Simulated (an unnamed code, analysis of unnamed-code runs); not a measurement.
# An added electron started on Y in YPO4 (I4_1/amd)

Question: does an added electron stay on the Y atom where it is started in YPO4 (I4_1/amd), and if so, how high is the barrier for a hop to another Y site nearby? Model: a cell of 96 host atoms.

Main program and level: unnamed code; plane-wave PAW DFT, PBEsol+U; relaxation of all atoms of a supercell at fixed charge in a uniform background; PAW set soft_1.

### 1. The structure

The cell holds 96 atoms: 16 Y, 16 P and 64 O. Cell: a = 11.446 Å, b = 11.446 Å, c = 11.446 Å, α = 106.0°, β = 106.0°, γ = 116.8°. It derives from YPO4 (space group I4_1/amd). Nearest the centre at fractional (0.688, 0.562, 0.625): O71 at 1.38 Å, O92 at 1.38 Å, Y86 at 1.88 Å, Y85 at 1.88 Å, O93 at 2.83 Å, O54 at 2.83 Å, O91 at 2.83 Å, O72 at 2.83 Å.

Hubbard terms: Y d 5.0 eV. They were chosen, not fitted, to curb self-interaction in the shells named, the trial site's among them. The two sites are Y85 and Y86. The cell's shortest repeat is 11.4 Å.

### 2. The cell without the carrier

The neutral cell is relaxed first, from small random displacements, so that bond lengths and moments with the carrier can be set beside those of a relaxed cell without it.

Input file neutral.relax/input.yaml:

```yaml
crystal:
  lattice:
    - [-6.89181453, 6.89181453, 6.00137829]
    - [6.89181453, -6.89181453, 6.00137829]
    - [6.89181453, 6.89181453, -6.00137829]
  atoms:
    - { symbol: "Y", position: [0.0, 0.0, 0.0] }
    - { symbol: "Y", position: [0.375, 0.125, 0.25] }
    - { symbol: P, position: [0.125, 0.375, 0.25] }
    - { symbol: P, position: [0.25, 0.25, 0.0] }
    - { symbol: O, position: [0.081665, 0.169382, 0.412283] }
    - { symbol: O, position: [0.044382, 0.382099, 0.337717] }
    - { symbol: O, position: [0.044382, 0.206665, 0.162283] }
    - { symbol: O, position: [0.257099, 0.169382, 0.087717] }
    - { symbol: O, position: [0.330618, 0.242901, 0.412283] }
    - { symbol: O, position: [0.293335, 0.455618, 0.337717] }
    - { symbol: O, position: [0.117901, 0.455618, 0.162283] }
    - { symbol: O, position: [0.330618, 0.418335, 0.087717] }
    - { symbol: "Y", position: [0.0, 0.0, 0.5] }
    - { symbol: "Y", position: [0.375, 0.125, 0.75] }
    - { symbol: P, position: [0.125, 0.375, 0.75] }
    - { symbol: P, position: [0.25, 0.25, 0.5] }
    - { symbol: O, position: [0.081665, 0.169382, 0.912283] }
    - { symbol: O, position: [0.044382, 0.382099, 0.837717] }
    - { symbol: O, position: [0.044382, 0.206665, 0.662283] }
    - { symbol: O, position: [0.257099, 0.169382, 0.587717] }
    - { symbol: O, position: [0.330618, 0.242901, 0.912283] }
    - { symbol: O, position: [0.293335, 0.455618, 0.837717] }
    - { symbol: O, position: [0.117901, 0.455618, 0.662283] }
    - { symbol: O, position: [0.330618, 0.418335, 0.587717] }
    - { symbol: "Y", position: [0.0, 0.5, 0.0] }
    - { symbol: "Y", position: [0.375, 0.625, 0.25] }
    - { symbol: P, position: [0.125, 0.875, 0.25] }
    - { symbol: P, position: [0.25, 0.75, 0.0] }
    - { symbol: O, position: [0.081665, 0.669382, 0.412283] }
    - { symbol: O, position: [0.044382, 0.882099, 0.337717] }
    - { symbol: O, position: [0.044382, 0.706665, 0.162283] }
    - { symbol: O, position: [0.257099, 0.669382, 0.087717] }
    - { symbol: O, position: [0.330618, 0.742901, 0.412283] }
    - { symbol: O, position: [0.293335, 0.955618, 0.337717] }
    - { symbol: O, position: [0.117901, 0.955618, 0.162283] }
    - { symbol: O, position: [0.330618, 0.918335, 0.087717] }
    - { symbol: "Y", position: [0.0, 0.5, 0.5] }
    - { symbol: "Y", position: [0.375, 0.625, 0.75] }
    - { symbol: P, position: [0.125, 0.875, 0.75] }
    - { symbol: P, position: [0.25, 0.75, 0.5] }
    - { symbol: O, position: [0.081665, 0.669382, 0.912283] }
    - { symbol: O, position: [0.044382, 0.882099, 0.837717] }
    - { symbol: O, position: [0.044382, 0.706665, 0.662283] }
    - { symbol: O, position: [0.257099, 0.669382, 0.587717] }
    - { symbol: O, position: [0.330618, 0.742901, 0.912283] }
    - { symbol: O, position: [0.293335, 0.955618, 0.837717] }
    - { symbol: O, position: [0.117901, 0.955618, 0.662283] }
    - { symbol: O, position: [0.330618, 0.918335, 0.587717] }
    - { symbol: "Y", position: [0.5, 0.0, 0.0] }
    - { symbol: "Y", position: [0.875, 0.125, 0.25] }
    - { symbol: P, position: [0.625, 0.375, 0.25] }
    - { symbol: P, position: [0.75, 0.25, 0.0] }
    - { symbol: O, position: [0.581665, 0.169382, 0.412283] }
    - { symbol: O, position: [0.544382, 0.382099, 0.337717] }
    - { symbol: O, position: [0.544382, 0.206665, 0.162283] }
    - { symbol: O, position: [0.757099, 0.169382, 0.087717] }
    - { symbol: O, position: [0.830618, 0.242901, 0.412283] }
    - { symbol: O, position: [0.793335, 0.455618, 0.337717] }
    - { symbol: O, position: [0.617901, 0.455618, 0.162283] }
    - { symbol: O, position: [0.830618, 0.418335, 0.087717] }
    - { symbol: "Y", position: [0.5, 0.0, 0.5] }
    - { symbol: "Y", position: [0.875, 0.125, 0.75] }
    - { symbol: P, position: [0.625, 0.375, 0.75] }
    - { symbol: P, position: [0.75, 0.25, 0.5] }
    - { symbol: O, position: [0.581665, 0.169382, 0.912283] }
    - { symbol: O, position: [0.544382, 0.382099, 0.837717] }
    - { symbol: O, position: [0.544382, 0.206665, 0.662283] }
    - { symbol: O, position: [0.757099, 0.169382, 0.587717] }
    - { symbol: O, position: [0.830618, 0.242901, 0.912283] }
    - { symbol: O, position: [0.793335, 0.455618, 0.837717] }
    - { symbol: O, position: [0.617901, 0.455618, 0.662283] }
    - { symbol: O, position: [0.830618, 0.418335, 0.587717] }
    - { symbol: "Y", position: [0.5, 0.5, 0.0] }
    - { symbol: "Y", position: [0.875, 0.625, 0.25] }
    - { symbol: P, position: [0.625, 0.875, 0.25] }
    - { symbol: P, position: [0.75, 0.75, 0.0] }
    - { symbol: O, position: [0.581665, 0.669382, 0.412283] }
    - { symbol: O, position: [0.544382, 0.882099, 0.337717] }
    - { symbol: O, position: [0.544382, 0.706665, 0.162283] }
    - { symbol: O, position: [0.757099, 0.669382, 0.087717] }
    - { symbol: O, position: [0.830618, 0.742901, 0.412283] }
    - { symbol: O, position: [0.793335, 0.955618, 0.337717] }
    - { symbol: O, position: [0.617901, 0.955618, 0.162283] }
    - { symbol: O, position: [0.830618, 0.918335, 0.087717] }
    - { symbol: "Y", position: [0.5, 0.5, 0.5] }
    - { symbol: "Y", position: [0.875, 0.625, 0.75] }
    - { symbol: P, position: [0.625, 0.875, 0.75] }
    - { symbol: P, position: [0.75, 0.75, 0.5] }
    - { symbol: O, position: [0.581665, 0.669382, 0.912283] }
    - { symbol: O, position: [0.544382, 0.882099, 0.837717] }
    - { symbol: O, position: [0.544382, 0.706665, 0.662283] }
    - { symbol: O, position: [0.757099, 0.669382, 0.587717] }
    - { symbol: O, position: [0.830618, 0.742901, 0.912283] }
    - { symbol: O, position: [0.793335, 0.955618, 0.837717] }
    - { symbol: O, position: [0.617901, 0.955618, 0.662283] }
    - { symbol: O, position: [0.830618, 0.918335, 0.587717] }
basis:
  ecutwfc: 420
  xc_grid: 2
hamiltonian:
  xc: pbesol
  hubbard:
    sites: [{ species: "Y", l: d, u_eff: 5.0 }]
    projectors: ortho-atomic
  pseudopotentials: { kind: paw, paw: { folder: soft_1 }, xc_functional: pbe }
kpoints:
  mp_grid: { grid: [1, 1, 1] }
scf:
  occupations: { method: fermi_dirac, width: 0.01 }
  max_iter: 120
  lower_state_search: "off"
output:
  forces: true
relax:
  f_tol: 0.02
  max_steps: 70
  random_displacement: { amplitude: 0.04, seed: 5087 }
checkpoint:
  write: "../neutral.relax.run"
  compress: false
  write_wavefunctions: true
  write_every: 100000
```

Launch:

```bash
> dft run input.yaml --threads 4 --pin off --max-ram 18841MiB --backend cpu --events-out ev --progress --plain --runs-dir out
```

Numbers of over 12 decimals in the logs are rounded to 6 here.

Log:

```text
[... repeated set-up lines and file paths are left out, and long positions are rounded to six places ...]
Engine: dft, aarch64-unknown-linux-gnu
Pseudopotentials: kind: paw
Pseudopotential: Y, paw, valence charge 11, recommended cutoff 420 eV (normal), soft_1/Y.paw
Pseudopotential: P, paw, valence charge 5, recommended cutoff 420 eV (normal), soft_1/P.paw
Pseudopotential: O, paw, valence charge 6, recommended cutoff 420 eV (normal), soft_1/O.paw
Functional definition: PBEsol
  exchange = pbesol_x
  correlation = pbesol_c
Crystal: 96 atoms, lattice volume = 1140.192 Å³
Basis set: ecut = 420 eV, 22273 PW (Γ), exchange–correlation on 160×160×160 points (8 copies of the dense FFT grid, shifted against one another)
Bands: 416, of which v1, the nominal top of the filled ones, is band 320 counted from 1 (319 counted from 0)
Symmetry: 1 space group operations
k-points: 1
Non-local potential: Y, projectors of the file, l = 0: 3, l = 1: 2, l = 2: 2, l = 3: 1
Non-local potential: P, projectors of the file, l = 0: 2, l = 1: 2, l = 2: 1
Non-local potential: O, projectors of the file, l = 0: 2, l = 1: 2, l = 2: 1
PAW form: soft (Blöchl's): semilocal exchange-correlation on the pseudo side does not see the compensation charge
PAW frozen core: Y, regenerated for the run's functional, and the local potential with it (the file was generated under x = pbe(κ = 0.804, μ = 0.219515), c = pbe(β = 0.066725))
PAW frozen core: P, regenerated for the run's functional, and the local potential with it (the file was generated under x = pbe(κ = 0.804, μ = 0.219515), c = pbe(β = 0.066725))
[...]
[... 7 atoms left out ...]
  atom  71  O     -0.00035456     0.00014592     0.00012433
  atom  72  O     -0.00032865    -0.00000377     0.00004334
  [... 12 atoms left out ...]
  atom  85  Y     -0.00027073    -0.00026486    -0.00012255
  atom  86  Y     -0.00040310    -0.00023683     0.00021916
  [... 1 atom left out ...]
  atom  88  P      0.00021257     0.00039394     0.00067485
  [... 2 atoms left out ...]
  atom  91  O      0.00007734     0.00002136     0.00005571
  atom  92  O      0.00004847    -0.00014989     0.00018189
  atom  93  O     -0.00003409     0.00004482     0.00025751
  [... 3 atoms left out ...]
  max |Σ_I F_I| component: 2.17e-5 eV/Å
--- Band table (eV) ---
  k-point 0: bands = ["-33.6203", "-33.6060", "-33.6059", "-33.6059", [... 408 left out ...] "16.9328", "16.9329", "16.9329", "17.1023"]
Occupation matrices written to <dir>
--- Relaxed structure (5 steps of the walk, 5 accepted, 0 SCFs on fresh bases) ---
  F+E_penalty+E_count = -108544.76056505 eV   max|allowed force component| = 9.925e-4 eV/Å
  atoms:
    - { symbol: Y, position: [-0.000110, -0.000165, 0.000113] }
    - { symbol: Y, position: [0.374900, 0.124796, 0.250068] }
    [... 51 atoms left out ...]
    - { symbol: O, position: [0.544971, 0.382433, 0.337576] }
    [... 8 atoms left out ...]
    - { symbol: P, position: [0.624892, 0.374829, 0.750097] }
    [... 7 atoms left out ...]
    - { symbol: O, position: [0.617256, 0.454708, 0.662544] }
    - { symbol: O, position: [0.829813, 0.417260, 0.587673] }
    [... 12 atoms left out ...]
    - { symbol: Y, position: [0.499892, 0.499792, 0.500067] }
    - { symbol: Y, position: [0.874894, 0.624840, 0.750114] }
    [... 1 atom left out ...]
    - { symbol: P, position: [0.749893, 0.749796, 0.500070] }
    [... 2 atoms left out ...]
    - { symbol: O, position: [0.545017, 0.707358, 0.662553] }
    - { symbol: O, position: [0.757528, 0.669869, 0.587576] }
    - { symbol: O, position: [0.829765, 0.742201, 0.912547] }
    [... 3 atoms left out ...]
[key lines of the parts left out:]
SCF converged after 6 iterations
Free energy (F): -108544.760565 eV
Fermi energy:    10.011613 eV
```

Elapsed: 83 s, on 4 threads of Arm Neoverse V1, shared host; peak memory 1.8 GiB.

The largest displacement from an ideal site is 0.009 Å.

(Part 1 of 2 ends here.)

[Logs are printed without paths, hosts, clocks, repeated set-up lines and the standing remarks that a program may print on its own settings, such as how far it seeks lower states.]

[Hosts, paths, dates, database ids (printed as entryN), source tags and the programs' standing remarks are cut or masked in the printed files.]
